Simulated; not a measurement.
# Charge state +1 of Ca_Al in AlN (P6_3mc)

How does the lattice of AlN (P6_3mc) respond to Ca_Al at charge +1, and which states lie at the filling edge? The model is a cell of 72 host atoms with 1 Al taken out and 1 Ca put in.

Method: plane-wave PAW DFT, r2SCAN and HSE06; relaxation and single points of a defect supercell at fixed charge in a uniform background.

## (1) The starting structure

The cell holds 72 atoms: 35 Al, 36 N and 1 Ca. Its edges and angles: a = 9.320 Å, b = 9.320 Å, c = 9.956 Å, α = 90.0°, β = 90.0°, γ = 120.0°. It derives from AlN (space group P6_3mc). Nearest the centre at fractional (0.444, 0.556, 0.500): Ca34 at 0.00 Å, N11 at 1.89 Å, N43 at 1.89 Å, N35 at 1.89 Å, N40 at 1.90 Å, Al9 at 3.07 Å, Al13 at 3.07 Å, Al41 at 3.07 Å. The cell carries charge +1.

As a file:

```xyz
72
Lattice="9.3196 0.0000 0.0000 -4.6598 8.0710 0.0000 0.0000 0.0000 9.9565" Properties=species:S:1:pos:R:3 pbc="T T T"
Al    1.5533    0.8968    2.4852
Al    0.0000    1.7936    4.9743
N     1.5533    0.8968    4.3848
N     0.0000    1.7936    1.8957
Al    1.5533    0.8968    7.4634
Al    0.0000    1.7936    9.9525
N     1.5533    0.8968    9.3631
N     0.0000    1.7936    6.8739
Al    0.0000    3.5871    2.4852
Al   -1.5533    4.4839    4.9743
N     0.0000    3.5871    4.3848
N    -1.5533    4.4839    1.8957
Al    0.0000    3.5871    7.4634
Al   -1.5533    4.4839    9.9525
N     0.0000    3.5871    9.3631
N    -1.5533    4.4839    6.8739
Al   -1.5533    6.2774    2.4852
Al   -3.1065    7.1742    4.9743
N    -1.5533    6.2774    4.3848
N    -3.1065    7.1742    1.8957
Al   -1.5533    6.2774    7.4634
Al   -3.1065    7.1742    9.9525
N    -1.5533    6.2774    9.3631
N    -3.1065    7.1742    6.8739
Al    4.6598    0.8968    2.4852
Al    3.1065    1.7936    4.9743
N     4.6598    0.8968    4.3848
N     3.1065    1.7936    1.8957
Al    4.6598    0.8968    7.4634
Al    3.1065    1.7936    9.9525
N     4.6598    0.8968    9.3631
N     3.1065    1.7936    6.8739
Al    3.1065    3.5871    2.4852
Ca    1.5533    4.4839    4.9743
N     3.1065    3.5871    4.3848
N     1.5533    4.4839    1.8957
Al    3.1065    3.5871    7.4634
Al    1.5533    4.4839    9.9525
N     3.1065    3.5871    9.3631
N     1.5533    4.4839    6.8739
Al    1.5533    6.2774    2.4852
Al    0.0000    7.1742    4.9743
N     1.5533    6.2774    4.3848
N     0.0000    7.1742    1.8957
Al    1.5533    6.2774    7.4634
Al    0.0000    7.1742    9.9525
N     1.5533    6.2774    9.3631
N     0.0000    7.1742    6.8739
Al    7.7663    0.8968    2.4852
Al    6.2130    1.7936    4.9743
N     7.7663    0.8968    4.3848
N     6.2130    1.7936    1.8957
Al    7.7663    0.8968    7.4634
Al    6.2130    1.7936    9.9525
N     7.7663    0.8968    9.3631
N     6.2130    1.7936    6.8739
Al    6.2130    3.5871    2.4852
Al    4.6598    4.4839    4.9743
N     6.2130    3.5871    4.3848
N     4.6598    4.4839    1.8957
Al    6.2130    3.5871    7.4634
Al    4.6598    4.4839    9.9525
N     6.2130    3.5871    9.3631
N     4.6598    4.4839    6.8739
Al    4.6598    6.2774    2.4852
Al    3.1065    7.1742    4.9743
N     4.6598    6.2774    4.3848
N     3.1065    7.1742    1.8957
Al    4.6598    6.2774    7.4634
Al    3.1065    7.1742    9.9525
N     4.6598    6.2774    9.3631
N     3.1065    7.1742    6.8739
```

Screening for the image-charge correction: ε∞ = (4.49, 4.49, 4.72), ε0 = (8.15, 8.15, 9.65), computed on the host (DFPT, PBEsol, on the r2SCAN cell), and a cell off the functional's own equilibrium shifts the ionic part.

The cell's shortest repeat is 9.3 Å.

Spin is on, and the cell's moment is fixed at 2 μB.

## (2) Geometry, r2SCAN

Random displacements of about 0.05 Å break the site symmetry at the start, so that the relaxation can reach a distorted minimum if there is one. Forces are taken at one point at (¼, ¼, ¼). The cell holds 1 electron fewer than the neutral one, with a uniform background that keeps it neutral on the whole. The moment is locked at 2 μB to get this spin state; other moments, where tried, are runs of their own.

Contents of qp1_M2.relax/input.yaml:

```yaml
crystal:
  lattice:
    - [3.10652185, 3.0e-08, 0.0]
    - [-1.55326095, 2.69032682, 0.0]
    - [0.0, 0.0, 4.97823886]
  atoms:
    - { symbol: Al, position: [0.666667, 0.333333, 0.499203] }
    - { symbol: Al, position: [0.333333, 0.666667, 0.999203] }
    - { symbol: "N", position: [0.666667, 0.333333, 0.880797] }
    - { symbol: "N", position: [0.333333, 0.666667, 0.380797] }
  supercell: [3, 3, 2]
  defects: [{ substitution: { at: 33, symbol: Ca } }]
total_charge: 1
basis:
  ecutwfc: 500
  xc_grid: 2
hamiltonian:
  xc: r2scan
  pseudopotentials: { kind: paw, paw: { folder: soft_1 } }
kpoints:
  mp_grid: { grid: [1, 1, 1], shift: [0.25, 0.25, 0.25] }
magnetization:
  spin_polarized: true
  initial_magnetization: 2
  spin_locking: { lock_magnetization: hard }
scf:
  occupations: { method: fixed }
  max_iter: 100
output:
  forces: true
  charged_corrections:
    epsilon: [4.49, 4.49, 4.72]
    static_epsilon: [8.15, 8.15, 9.65]
    defect_position: [0.444444, 0.555556, 0.499602]
relax:
  f_tol: 0.02
  max_steps: 60
  random_displacement: { amplitude: 0.05, seed: 9863 }
checkpoint:
  write: "../qp1_M2.relax.run"
  compress: false
  write_wavefunctions: true
  write_every: 100000
```

On the command line:

```
dft run input.yaml --threads 8 --pin off --max-ram 18841MiB --backend cpu --events-out ev --progress --plain --runs-dir out
```

Numbers of over 12 decimals in the logs are rounded to 6 here.

The log of the run:

```text
[... repeated set-up lines and file paths are left out, and long positions are rounded to six places ...]
Warning: This run holds its total moment fixed (magnetization.spin_locking.lock_magnetization: hard) and mixes its density by anderson or broyden (scf.mixing.algorithm, typed or taken by auto). [...]
Engine: dft, aarch64-unknown-linux-gnu
Pseudopotentials: kind: paw
Pseudopotential: Al, paw, valence charge 3, recommended cutoff 500 eV (meta_gga), soft_1/Al.paw
Pseudopotential: N, paw, valence charge 5, recommended cutoff 500 eV (meta_gga), soft_1/N.paw
Pseudopotential: Ca, paw, valence charge 10, recommended cutoff 500 eV (meta_gga), soft_1/Ca.paw
Functional definition: r2SCAN
  parameter k0 = 0.174
  parameter k1 = 0.065
  parameter a1 = 4.9479
  exchange = r2scan_x(k0 = k0, k1 = k1, a1 = a1)
  correlation = r2scan_c
Crystal: 72 atoms, lattice volume = 748.907 Å³
Basis set: ecut = 500 eV, 18913 PW (Γ), exchange–correlation on 144×144×150 points (8 copies of the dense FFT grid, shifted against one another)
Bands: 220, of which v1, the nominal top of the filled ones, is band 147 counted from 1 (146 counted from 0)
Symmetry: 1 space group operations
k-points: 1
Non-local potential: Al, projectors of the file, l = 0: 2, l = 1: 2, l = 2: 1
Non-local potential: N, projectors of the file, l = 0: 2, l = 1: 2, l = 2: 1
Non-local potential: Ca, projectors of the file, l = 0: 3, l = 1: 2, l = 2: 2
PAW form: soft (Blöchl's): semilocal exchange-correlation on the pseudo side does not see the compensation charge
PAW frozen core: Al, regenerated for the run's functional (the file was generated under x = pbe(κ = 0.804, μ = 0.219515), c = pbe(β = 0.066725))
PAW frozen core: N, regenerated for the run's functional (the file was generated under x = pbe(κ = 0.804, μ = 0.219515), c = pbe(β = 0.066725))
PAW frozen core: Ca, regenerated for the run's functional (the file was generated under x = pbe(κ = 0.804, μ = 0.219515), c = pbe(β = 0.066725))
PAW one-centre angular grid: Al, 302 points (default); XC on 160 Gauss nodes
PAW one-centre angular grid: N, 302 points (default); XC on 160 Gauss nodes
PAW one-centre angular grid: Ca, 302 points (default); XC on 160 Gauss nodes
Initial density: superposition of atomic densities (chi_scale 0.1, normalization cell, long waves kept (reshape's long-wave potential 0.30 eV rms))
Starting moments: Σ|m| = 2 μB on 72 of 72 sites
Initial wavefunctions: pseudopotential atomic-orbital guess
Functional: x = r2scan, c = r2scan; τ floored in thin density (d = 2e-4 eV/Å³)
SCF iter   1: F=—  HF=-34751.168848 eV  |F-HF|=—  |Δ(HF+E_count)|=         —  Δρ=6.98e-2 (↑6.98e-2 ↓6.81e-2)  dr2=2.02e2  dr2_τ=4.93e0  dr2_m=1.69e-1  M=2.000 μB ∫|m|=2.009 μB  β_m=1.20  ethr=3.10e-3  ⟨swp⟩=7.0  Hψ=1448  notcnv=0  defer=140
preconditioner: auto → Resta (q_TF=auto, 2.335 Å⁻¹)  ε∞=3.4  [insulator: Δε(μ)=0.053 eV  Ē_g=14.952 eV  n_scr=156 (ndim 8)  ℏωp=22.9 eV  f_vac=0.000  ε∞_Penn≈3.4]
spin=Collinear: Resta preconditioning applied to the charge; magnetization (m = ρ↑ − ρ↓) channel mixes plain (no charge-response kernel on spin).
SCF iter   2: F=—  HF=-34710.260289 eV  |F-HF|=—  |Δ(HF+E_count)|=    4.09e1  Δρ=3.67e-2 (↑3.67e-2 ↓3.63e-2)  dr2=6.09e1  dr2_τ=3.77e-1  dr2_m=3.66e-2  M=2.000 μB ∫|m|=2.216 μB  β_m=1.20  ethr=3.10e-3  ⟨swp⟩=4.0  Hψ=1015  notcnv=0  defer=142  κ⁻¹=1.0e0(r=1)
SCF iter   3: F=—  HF=-34703.689942 eV  |F-HF|=—  |Δ(HF+E_count)|=    6.57e0  Δρ=2.58e-2 (↑1.79e-2 ↓2.58e-2)  dr2=1.01e1  dr2_τ=1.71e-1  dr2_m=6.11e-1  M=2.000 μB ∫|m|=2.539 μB  β_m=1.20  ethr=3.10e-3  ⟨swp⟩=3.0  Hψ=918  notcnv=0  defer=142  κ⁻¹=1.2e-1(r=2)
SCF iter   4: F=—  HF=-34704.001430 eV  |F-HF|=—  |Δ(HF+E_count)|=   3.11e-1  Δρ=1.71e-2 (↑1.47e-2 ↓1.71e-2)  dr2=5.63e0  dr2_τ=5.26e-2  dr2_m=6.22e-2  M=2.000 μB ∫|m|=2.368 μB  β_m=1.20  ethr=3.10e-3  ⟨swp⟩=2.0  Hψ=683  notcnv=0  defer=139  κ⁻¹=9.8e-3(r=3)
SCF iter   5: F=—  HF=-34704.040460 eV  |F-HF|=—  |Δ(HF+E_count)|=   3.90e-2  Δρ=7.63e-3 (↑7.45e-3 ↓7.63e-3)  dr2=9.08e-1  dr2_τ=2.10e-2  dr2_m=2.76e-2  M=2.000 μB ∫|m|=2.291 μB  β_m=1.20  ethr=1.92e-3  ⟨swp⟩=2.0  Hψ=607  notcnv=0  defer=141  κ⁻¹=3.1e-3(r=4)
SCF iter   6: F=—  HF=-34704.214480 eV  |F-HF|=—  |Δ(HF+E_count)|=   1.74e-1  Δρ=9.56e-3 (↑3.81e-3 ↓9.56e-3)  dr2=1.33e0  dr2_τ=1.90e-2  dr2_m=1.24e-1  M=2.000 μB ∫|m|=2.297 μB  β_m=1.20  ethr=3.09e-4  ⟨swp⟩=3.0  Hψ=497  notcnv=0  defer=142  κ⁻¹=1.8e-3(r=5)
SCF iter   7: F=—  HF=-34704.220745 eV  |F-HF|=—  |Δ(HF+E_count)|=   6.26e-3  Δρ=9.79e-3 (↑3.75e-3 ↓9.79e-3)  dr2=1.44e0  dr2_τ=1.95e-2  dr2_m=1.27e-1  M=2.000 μB ∫|m|=2.296 μB  β_m=1.20  ethr=3.09e-4  ⟨swp⟩=1.0  Hψ=303  notcnv=0  defer=142  κ⁻¹=1.9e-5(r=6)
SCF iter   8: F=—  HF=-34704.234357 eV  |F-HF|=—  |Δ(HF+E_count)|=   1.36e-2  Δρ=1.15e-2 (↑3.71e-3 ↓1.15e-2)  dr2=1.94e0  dr2_τ=2.76e-2  dr2_m=1.86e-1  M=2.000 μB ∫|m|=2.310 μB  β_m=1.20  ethr=3.09e-4  ⟨swp⟩=1.5  Hψ=304  notcnv=0  defer=141  κ⁻¹=1.8e-5(r=7)
SCF iter   9: F=—  HF=-34704.248743 eV  |F-HF|=—  |Δ(HF+E_count)|=   1.44e-2  Δρ=7.00e-3 (↑1.66e-3 ↓7.00e-3)  dr2=6.73e-1  dr2_τ=1.28e-2  dr2_m=8.30e-2  M=2.000 μB ∫|m|=2.268 μB  β_m=1.20  ethr=3.09e-4  ⟨swp⟩=4.5  Hψ=610  notcnv=0  defer=142  κ⁻¹=8.6e-6(r=8)
SCF iter  10: F=—  HF=-34704.243407 eV  |F-HF|=—  |Δ(HF+E_count)|=   5.34e-3  Δρ=6.02e-3 (↑9.31e-4 ↓6.02e-3)  dr2=4.97e-1  dr2_τ=8.55e-3  dr2_m=6.31e-2  M=2.000 μB ∫|m|=2.259 μB  β_m=1.20  ethr=2.29e-4  ⟨swp⟩=2.0  Hψ=463  notcnv=0  defer=141  κ⁻¹=1.4e-5(r=8)
SCF iter  11: F=—  HF=-34704.224329 eV  |F-HF|=—  |Δ(HF+E_count)|=   1.91e-2  Δρ=1.62e-3 (↑5.37e-4 ↓1.62e-3)  dr2=3.24e-2  dr2_τ=6.71e-4  dr2_m=4.57e-3  M=2.000 μB ∫|m|=2.243 μB  β_m=1.20  ethr=1.69e-4  ⟨swp⟩=3.0  Hψ=598  notcnv=0  defer=142  κ⁻¹=9.1e-5(r=8)
SCF iter  12: F=—  HF=-34704.224235 eV  |F-HF|=—  |Δ(HF+E_count)|=   9.42e-5  Δρ=9.05e-4 (↑4.25e-4 ↓9.05e-4)  dr2=1.07e-2  dr2_τ=1.84e-4  dr2_m=1.08e-3  M=2.000 μB ∫|m|=2.245 μB  β_m=1.20  ethr=1.10e-5  ⟨swp⟩=3.5  Hψ=568  notcnv=0  defer=142  κ⁻¹=6.2e-5(r=8)
SCF iter  13: F=—  HF=-34704.224464 eV  |F-HF|=—  |Δ(HF+E_count)|=   2.29e-4  Δρ=3.69e-4 (↑2.74e-4 ↓3.69e-4)  dr2=1.82e-3  dr2_τ=4.65e-5  dr2_m=1.39e-4  M=2.000 μB ∫|m|=2.247 μB  β_m=1.20  ethr=3.65e-6  ⟨swp⟩=2.0  Hψ=599  notcnv=0  defer=142  κ⁻¹=6.5e-5(r=8)
SCF iter  14: F=—  HF=-34704.224242 eV  |F-HF|=—  |Δ(HF+E_count)|=   2.22e-4  Δρ=3.75e-4 (↑1.88e-4 ↓3.75e-4)  dr2=1.76e-3  dr2_τ=3.11e-5  dr2_m=1.83e-4  M=2.000 μB ∫|m|=2.247 μB  β_m=1.20  ethr=6.20e-7  ⟨swp⟩=2.0  Hψ=621  notcnv=0  defer=142  κ⁻¹=3.0e-5(r=8)
[...]
SCF iter   5: F=—  HF=-34710.360821 eV  |F-HF|=—  |Δ(HF+E_count)|=   1.69e-5  Δρ=6.49e-5 (↑4.00e-5 ↓6.49e-5)  dr2=7.44e-5  dr2_τ=9.89e-7  dr2_m=4.64e-6  M=2.000 μB ∫|m|=2.252 μB  β_m=1.20  ethr=6.13e-8  ⟨swp⟩=2.0  Hψ=552  notcnv=0  defer=133  κ⁻¹=4.6e-3(r=4)
SCF iter   6: F=—  HF=-34710.360280 eV  |F-HF|=—  |Δ(HF+E_count)|=   5.41e-4  Δρ=2.76e-5 (↑1.64e-5 ↓2.76e-5)  dr2=1.10e-5  dr2_τ=2.37e-7  dr2_m=1.17e-6  M=2.000 μB ∫|m|=2.252 μB  β_m=1.20  ethr=2.53e-8  ⟨swp⟩=2.0  Hψ=599  notcnv=0  defer=133  κ⁻¹=1.1e-3(r=5)
SCF iter   7: F=—  HF=-34710.360281 eV  |F-HF|=—  |Δ(HF+E_count)|=   1.06e-6  Δρ=2.05e-5 (↑1.05e-5 ↓2.05e-5)  dr2=6.88e-6  dr2_τ=1.15e-7  dr2_m=5.66e-7  M=2.000 μB ∫|m|=2.252 μB  β_m=1.20  ethr=3.75e-9  ⟨swp⟩=2.0  Hψ=417  notcnv=0  defer=133  κ⁻¹=9.0e-4(r=6)
SCF iter   8: F=—  HF=-34710.360281 eV  |F-HF|=—  |Δ(HF+E_count)|=   2.71e-7  Δρ=6.91e-6 (↑4.83e-6 ↓6.91e-6)  dr2=7.51e-7  dr2_τ=1.72e-8  dr2_m=6.85e-8  M=2.000 μB ∫|m|=2.252 μB  β_m=1.20  ethr=2.34e-9  ⟨swp⟩=2.0  Hψ=598  notcnv=0  defer=133  κ⁻¹=2.5e-4(r=7)
SCF iter   9: F=—  HF=-34710.360281 eV  |F-HF|=—  |Δ(HF+E_count)|=   9.48e-8  Δρ=3.76e-6 (↑3.63e-6 ↓3.76e-6)  dr2=3.01e-7  dr2_τ=4.16e-9  dr2_m=5.79e-9  M=2.000 μB ∫|m|=2.252 μB  β_m=1.20  ethr=2.56e-10  ⟨swp⟩=2.0  Hψ=544  notcnv=0  defer=133  κ⁻¹=5.4e-5(r=8)
SCF iter  10: F=-34710.360281 eV  HF=-34710.360281 eV  |F-HF|=8.39e-9  |Δ(HF+E_count)|=   6.74e-8  Δρ=1.31e-6 (↑1.13e-6 ↓1.31e-6)  dr2=2.46e-8  dr2_τ=4.43e-10  dr2_m=8.03e-10  M=2.000 μB ∫|m|=2.252 μB  ethr=3.40e-11  ⟨swp⟩=2.0  Hψ=1055  notcnv=0
SCF 12 converged in 10 iterations: F = -34710.360281 eV  dr2 = 2.46e-8
relax step  12: F+E_penalty+E_count = -34710.36028118 eV  Δ(F+E_penalty+E_count) = -1.926e-4 eV  max|allowed force component| = 1.784e-2 eV/Å  Δτ_max = 0.0060 Å  (10 SCF iters, accepted)
NSCF: frozen V_eff on 1 k-points
the band table was solved once a step of the walk had ended and its energy, with any forces and stress, was formed, with the checks that follow a solve (2355 applications of the Hamiltonian). They found nothing against the state; [...]
iter 1 solved again at ethr=8.33e-12 eV; its pass at ethr=3.10e-3 eV (dr2=2.45e-8 eV) is discarded
SCF iter   1: F=—  HF=-34710.360281 eV  |F-HF|=—  |Δ(HF+E_count)|=         —  Δρ=1.31e-6 (↑1.13e-6 ↓1.31e-6)  dr2=2.46e-8  dr2_τ=4.43e-10  dr2_m=8.03e-10  M=2.000 μB ∫|m|=2.252 μB  β_m=1.20  ethr=8.33e-12  ⟨swp⟩=1.0  Hψ=1220  notcnv=0
SCF iter   2: F=-34710.360281 eV  HF=-34710.360281 eV  |F-HF|=3.22e-9  |Δ(HF+E_count)|=   6.62e-9  Δρ=1.05e-6 (↑8.41e-7 ↓1.05e-6)  dr2=1.68e-8  dr2_τ=2.06e-10  dr2_m=4.17e-10  M=2.000 μB ∫|m|=2.252 μB  ethr=8.33e-12  ⟨swp⟩=2.0  Hψ=742  notcnv=0
SCF 13 converged in 2 iterations: F = -34710.360281 eV  dr2 = 1.68e-8
NSCF: frozen V_eff on 1 k-points
the band table was solved once a step of the walk had ended and its energy, with any forces and stress, was formed, with the checks that follow a solve (1552 applications of the Hamiltonian). They found nothing against the state; [...]
SCF converged after 2 iterations
Stability not checked: this state was not tested for a lower state beside it, because the mixer in use, unlike msr1, does not test its closes by its own steps (another_mixer; see scf.mixing.algorithm and scf.lower_state_search)
Magnetization: 2.0000 μB (148.0000 up, 146.0000 down)
Absolute magnetization: 2.2562 μB (∫|ρ↑−ρ↓|, with the PAW one-centre terms)
Spin contamination: 0.0128 ħ² per cell (⟨S²⟩ above its minimum at these occupations)
Per-site moments (μB) at R_I (Å): [(-1.6920799487098674e-6, 0.774086), (-3.6032530109057396e-5, 0.768942), (0.00767656, 0.775116), [... 69 left out ...]
Free energy (F): -34710.360281 eV
Harris-Foulkes:  -34710.360281 eV  (|F-HF|=3.22e-9)
Internal energy: -34710.360281 eV  (E = F + TS)
E sigma→0 (E₀):  -34710.360281 eV
Fermi energy:    7.114915 (↑ 6.993997, ↓ 7.114915) eV
--- Per-component energies (eV) ---
  E_band       = 302.937264
  E_kinetic    = 5908.291044
  E_local      = -8283.465515  (includes V_loc(G=0)·N_el)
  E_nonlocal   = 1655.109982
  E_hartree    = 3062.056540
  E_xc         = -3552.231283
  E_vxc        = -4383.000137  (∫ρ·V_xc dr)
  E_paw        = -22176.529568  (= ΣΔE_a)
  E_vpaw       = -953.354838  (= ΣTr[D̂ρ^β])
  E_aug_tail   = 0.000305  (compensation charges beyond the density's cutoff)
  E_vtau       = 235.243463  (kinetic-family band-sum trace: ∫τ·v_τ [+ j·A + Jᵃ·Aᵃ] dr)
  E_ewald      = -11320.203005
  E_core_change = -3.388782  (= ΣΔE_core)
  E_smearing   = -0.000000  (= −TS)
  E_closure    = 0.000000  (closes the sum)
  E_deformation_potential = 17.488288  (in the stress; not in F)
  Σ components = -34710.360281   (vs F -34710.360281, Δ=0.00e0)
--- Forces (eV/Å), atoms counted from 1 ---
  atom   1  Al     0.00100111     0.00063252     0.00065380
  atom   2  Al     0.00223148    -0.01125489     0.00406813
  [... 6 atoms left out ...]
  atom   9  Al    -0.00186012    -0.00110396    -0.01217078
  [... 1 atom left out ...]
  atom  11  N     -0.00277689    -0.00560837    -0.00879888
  [... 1 atom left out ...]
  atom  13  Al     0.00770526     0.00534413     0.01021831
  [... 20 atoms left out ...]
  atom  34  Ca     0.00264556     0.00150843     0.01267137
  atom  35  N      0.00278121    -0.00221322    -0.00796334
  [... 1 atom left out ...]
  atom  37  Al    -0.00707877     0.00775014     0.00510457
  [... 2 atoms left out ...]
  atom  40  N      0.00343983    -0.00083130    -0.01274088
  atom  41  Al     0.00145561     0.00337133    -0.00463767
  [... 1 atom left out ...]
  atom  43  N      0.00287399     0.00193060    -0.00615206
  [... 1 atom left out ...]
  atom  45  Al     0.00185866    -0.01061127     0.00872173
  [... 27 atoms left out ...]
  max |Σ_I F_I| component: 5.26e-2 eV/Å
--- Charged-cell corrections in eV (Makov–Payne, q = +1.000 e, ε = [8.150, 8.150, 9.650]) ---
  F (periodic)     = -34710.360281  (uncorrected; the corrections below are reported, never added to it)
  E_corr1          = +0.262777  (monopole, q²α_M/2ε̄L, of the cell on which ε is isotropic)
  F Makov-Payne    = -34710.097504  (F + E_corr1; no measured alignment; for a localised charge, not one spread in a band: unchecked)
  no potential alignment in this run, which stands beside a crystal: run the host's input off dft write-host-input, and read the two finished runs by dft place-levels (neither reads a slab, a wire or a sheet, whose cell leaves a vacuum)
--- Band table (eV) ---
  k-point 0 ↑: bands = ["-32.4252", "-13.0090", "-12.9916", "-12.8159", [... 212 left out ...] "17.9631", "17.9946", "18.0435", "18.1786"]
  k-point 0 ↓: bands = ["-32.3300", "-12.8638", "-12.8532", "-12.7100", [... 212 left out ...] "17.9901", "18.0299", "18.0891", "18.2244"]
--- Relaxed structure (12 steps of the walk, 10 accepted, 0 SCFs on fresh bases) ---
  F+E_penalty+E_count = -34710.36028118 eV   max|allowed force component| = 1.784e-2 eV/Å
  atoms:
    - { symbol: Al, position: [0.222207, 0.111167, 0.249296] }
    - { symbol: Al, position: [0.106042, 0.215524, 0.503335] }
    [... 6 atoms left out ...]
    - { symbol: Al, position: [0.214099, 0.440723, 0.241156] }
    [... 1 atom left out ...]
    - { symbol: N, position: [0.181500, 0.425081, 0.429556] }
    [... 1 atom left out ...]
    - { symbol: Al, position: [0.221328, 0.444334, 0.756711] }
    [... 20 atoms left out ...]
    - { symbol: Ca, position: [0.444713, 0.556361, 0.489465] }
    - { symbol: N, position: [0.575033, 0.425565, 0.430456] }
    [... 1 atom left out ...]
    - { symbol: Al, position: [0.555998, 0.444231, 0.756426] }
    [... 2 atoms left out ...]
    - { symbol: N, position: [0.444563, 0.555773, 0.713349] }
    - { symbol: Al, position: [0.559493, 0.786041, 0.240571] }
    [... 1 atom left out ...]
    - { symbol: N, position: [0.575835, 0.819729, 0.429356] }
    [... 1 atom left out ...]
    - { symbol: Al, position: [0.555963, 0.778937, 0.756751] }
    [... 27 atoms left out ...]
```

Elapsed: 4.6 min, on 8 threads of Arm Neoverse V1, shared host; peak memory 2.8 GiB.

The steps of the relaxation:

| step | energy less that of the first step (eV) | largest force component (eV/Å) |
| --- | --- | --- |
| 1 | 0.0000 | 7.9515 |
| 2 | -4.6457 | 3.2168 |
| 3 | -6.0427 | 0.6314 |
| 4 | -6.0204 | 0.5830 |
| 5 | -6.0976 | 0.1211 |
| 6 | -6.1043 | 0.1094 |
| 7 | -6.1167 | 0.1377 |
| 8 | -6.1244 | 0.1078 |
| 9 | -6.1340 | 0.0662 |
| 10 | -6.1335 | 0.1004 |
| 11 | -6.1357 | 0.0223 |
| 12 | -6.1359 | 0.0178 |

Relaxation steps 4, 10 were tried and not accepted.

The atoms that moved most (Å, from the sites as typed, ahead of the random displacement, the mean shift of all atoms taken out):

```
atom      dx      dy      dz  length
 N43  -0.005   0.336  -0.116   0.355
 N11  -0.288  -0.159  -0.114   0.348
 N35   0.271  -0.155  -0.105   0.329
 N40   0.002  -0.001   0.223   0.223
Al41   0.000   0.064  -0.096   0.115
 Al9  -0.057  -0.033  -0.090   0.111
Ca34   0.000   0.004  -0.107   0.107
Al33   0.057  -0.032  -0.077   0.101
```

The largest force component ends at 0.0178 eV/Å, within the tolerance of 0.02 eV/Å. The energy fell by 6.14 eV, counted from the randomly displaced start.

Neighbours of Ca34 at the end:

| atom | distance (Å) |
| --- | --- |
| N35 | 2.188 |
| N11 | 2.207 |
| N43 | 2.208 |
| N40 | 2.229 |
| N36 | 2.884 |
| Al33 | 3.084 |
| Al9 | 3.095 |
| Al41 | 3.095 |

(Continued in part 2 of 3.)

[Logs are printed without paths, hosts, clocks, repeated set-up lines and the standing remarks that a program may print on its own settings, such as how far it seeks lower states.]

[Hosts, paths, dates, database ids (printed as entryN), source tags and the programs' standing remarks are cut or masked in the printed files.]

[A defect's name tells the site on which it was built; relaxed atoms can leave that site.]

[For some hosts the program warned that the k-mesh of the response run may be too coarse for force constants and the static dielectric constant; such warnings are not shown here.]
